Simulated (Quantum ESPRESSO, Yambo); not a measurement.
# CdS (Greenockite): Bethe-Salpeter spectra with Yambo, part 2 of 2

Aim: follow the lowest exciton of CdS (Greenockite) as the mesh is refined.

Quantum ESPRESSO 7.5 and Yambo 5.3.0; PBE and many-body steps on it, plane waves. Known limits of the many-body steps: not at the basis limit; no spin-orbit coupling; coarse k mesh; bindings not settled in the k mesh.

So far. Step 17 (Empty states on the mesh, 12×12×8 mesh, 49 bands): On this mesh the gap is 1.219 eV. Step 19 (k mesh (12×12×8)): The lowest state lies at 1.983 eV, 0.136 eV under the direct gap.

## Step 19: k mesh (12×12×8) (continued)

The ε₂ has structure finer than the step of the table below, so its rows give means over 0.2 eV, whole bins alone (the curve runs from 0 to 4 eV). Peaks (eV: height): BSE 2.00: 1.42, 2.35: 2.50, 2.70: 2.71, 3.25: 3.25, 3.85: 3.34; no electron-hole interaction 2.60: 1.36, 2.90: 1.78, 3.45: 2.49.

Field along x; broadening 0.1 eV; transition window only. Limits: finite bands, cutoff and mesh; no spin-orbit coupling; exciton not shown settled in the k mesh. The ε₂ by photon energy; means over each step:

```
photon energy (eV)     BSE  no electron-hole interaction
               0.2  0.0292                        0.0203
               0.4  0.0339                        0.0230
               0.6  0.0401                        0.0264
               0.8  0.0485                        0.0308
               1.0  0.0606                        0.0367
               1.2  0.0793                        0.0450
               1.4   0.112                        0.0579
               1.6   0.186                        0.0811
               1.8   0.482                         0.138
               2.0    1.20                         0.410
               2.2    1.29                         0.604
               2.4    2.35                         0.828
               2.6    2.09                          1.25
               2.8    1.94                          1.43
               3.0    1.87                          1.32
               3.2    2.83                          1.18
               3.4    1.97                          2.05
               3.6    1.71                          1.75
               3.8    2.95                          1.24
```

The window of bands is narrower than in the first exciton run, so this row is not like for like with it.

The program warns that the window of bands cuts a degenerate level, which breaks the symmetry of states and spectrum.

## Step 20: Triplet (no exchange term)

The input, bse13.in:

```
optics
bss
bse
em1s
dipoles
rim_cut
RandQpts= 1000000
RandGvec= 1 RL
Chimod= "HARTREE"
BSKmod= "SEX"
BSEmod= "resonant"
BSSmod= "d"
BSENGexx= 1 RL
BSENGBlk= 4 Ry
% BSEQptR
 1 | 1 |
%
% BSEBands
 24 | 27 |
%
% BEnRange
 0 | 4 | eV
%
% BDmRange
 0.1 | 0.1 | eV
%
BEnSteps= 81
% BLongDir
 1 | 0 | 0 |
%
% BndsRnXs
 9 | 49 |
%
NGsBlkXs= 4 Ry
% LongDrXs
 1 | 1 | 1 |
%
% KfnQP_E
 0.9 | 1.0 | 1.0 |
%
WRbsWF
FFTGvecs= 42 Ry
```

The run is started by

```
$ OMP_NUM_THREADS=1 mpirun -n 8 yambo -F bse13.in -J bse13,bse12_W -C bse13 > bse13.log
```

The lowest triplet lies at 1.982 eV; without spin-orbit coupling triplets are dark, so no spectrum is read.

The program warns that the window of bands cuts a degenerate level, which breaks the symmetry of states and spectrum.

## Step 21: Spectrum in a wider window

The input, bse14.in:

```
optics
bss
bse
em1s
dipoles
rim_cut
RandQpts= 1000000
RandGvec= 1 RL
Chimod= "HARTREE"
BSKmod= "SEX"
BSEmod= "resonant"
BSSmod= "h"
BSENGexx= 20 Ry
BSENGBlk= 4 Ry
% BSEQptR
 1 | 1 |
%
% BSEBands
 21 | 29 |
%
% BEnRange
 0 | 7 | eV
%
% BDmRange
 0.1 | 0.1 | eV
%
BEnSteps= 141
% BLongDir
 1 | 0 | 0 |
%
% BndsRnXs
 9 | 49 |
%
NGsBlkXs= 4 Ry
% LongDrXs
 1 | 1 | 1 |
%
% KfnQP_E
 0.9 | 1.0 | 1.0 |
%
BSHayTrs= -0.02
FFTGvecs= 42 Ry
```

The run is started by

```
$ OMP_NUM_THREADS=1 mpirun -n 8 yambo -F bse14.in -J bse14,bse12_W -C bse14 > bse14.log
```

This step gave:

| Item | Value |
| --- | --- |
| transitions in the window | 20736 |
| direct gap of the transition levels | 2.119 eV |

The program warns that the window of bands cuts a degenerate level, which breaks the symmetry of states and spectrum.

## Step 22: The runs together

```
                       run     mesh  transitions  broadening (eV)  direct gap (eV)  lowest state (eV)  binding (eV)  mesh cell's term (eV)  tallest peak (eV)  height
                  excitons    3×3×2          432              0.1            2.119              1.879         0.240                  0.283               1.90    46.5
triplet (no exchange term)    3×3×2          432              0.1            2.119              1.841         0.277                  0.283                  -       -
            k mesh (6×6×4)    6×6×4         3456              0.1            2.119              1.876         0.242                  0.275               3.75    10.5
triplet (no exchange term)    6×6×4         3456              0.1            2.119              1.870         0.249                  0.275                  -       -
            k mesh (9×9×6)    9×9×6         2916              0.1            2.119              1.942         0.177                  0.198               3.80    4.18
triplet (no exchange term)    9×9×6         2916              0.1            2.119              1.940         0.179                  0.198                  -       -
          k mesh (12×12×8)  12×12×8         3456              0.1            2.119              1.983         0.136                  0.151               3.85    3.34
triplet (no exchange term)  12×12×8         3456              0.1            2.119              1.982         0.137                  0.151                  -       -
spectrum in a wider window  12×12×8        20736              0.1            2.119                  -             -                      -               4.60    7.95
```

## Step 23: What came out

```yaml
excitons: lowest state 1.879 eV (not settled in the k mesh)
triplet_no_exchange_term: lowest state 1.841 eV (not settled in the k mesh)
k_mesh_6x6x4: lowest state 1.876 eV (not settled in the k mesh)
triplet_no_exchange_term: lowest state 1.870 eV (not settled in the k mesh)
k_mesh_9x9x6: lowest state 1.942 eV (not settled in the k mesh)
triplet_no_exchange_term: lowest state 1.940 eV (not settled in the k mesh)
k_mesh_12x12x8: lowest state 1.983 eV (not settled in the k mesh)
triplet_no_exchange_term: lowest state 1.982 eV (not settled in the k mesh)
spectrum_in_a_wider_window: tallest peak 4.6 eV
```

What this shows: On the 3×3×2 mesh the lowest exciton lies at 1.879 eV, 0.240 eV below the direct gap; one cell of the mesh carries a screened Coulomb term of 0.28 eV by a cubic estimate, rough for this lattice, so this binding is not shown settled. Triplet (no exchange term), against «excitons (3×3×2)»: the lowest state moves by −0.038 eV (keys changed: BSENGexx). Triplets are dark. k mesh (6×6×4), against «excitons (3×3×2)»: the lowest state stays within 0.01 eV. Triplet (no exchange term), against «k mesh (6×6×4)»: the lowest state moves by −0.007 eV (keys changed: BSENGexx). Triplets are dark. k mesh (9×9×6), against «k mesh (6×6×4)»: the lowest state moves by +0.065 eV (keys changed: BSEBands, the mesh and the band window). Triplet (no exchange term), against «k mesh (9×9×6)»: the lowest state stays within 0.01 eV (keys changed: BSENGexx). Triplets are dark. k mesh (12×12×8), against «k mesh (9×9×6)»: the lowest state moves by +0.041 eV (keys changed: BSEBands, the mesh and the band window). Triplet (no exchange term), against «k mesh (12×12×8)»: the lowest state stays within 0.01 eV (keys changed: BSENGexx). Triplets are dark. Spectrum in a wider window, against «k mesh (12×12×8)»: the tallest peak goes from 3.85 eV to 4.60 eV (keys changed: BSEBands, BSSmod, BEnSteps, BEnRange, BSHayTrs and the band window). A rigid shift treats all transitions alike. In the G0W0 table the openings from the upper filled bands to the empty bands at the same k run from +0.90 to +1.04 eV (median +0.97), where the shift is +0.90 eV, so peaks stand off by such differences. Lines within a few meV of each other can be one level split by numerical noise, or distinct levels. Screening is static and electronic alone, and only transitions inside the band window count. The 3×3×2 mesh is coarse for this cell, which bears on the long-range parts of exchange and screening. The many-body steps are scalar-relativistic: spin-orbit coupling is not in them.

[Paths, hosts, dates, memory and timing lines, banners, echoed tables and standing remarks are left out of the program output.]

[Logs are printed without paths, hosts, clocks, repeated set-up lines and the standing remarks that a program may print on its own settings, such as how far it seeks lower states.]

[Runs of the session that timed out or met a known fault of the program may be left out.]

[Hosts, paths, dates, database ids (printed as entryN), source tags and the programs' standing remarks are cut or masked in the printed files.]
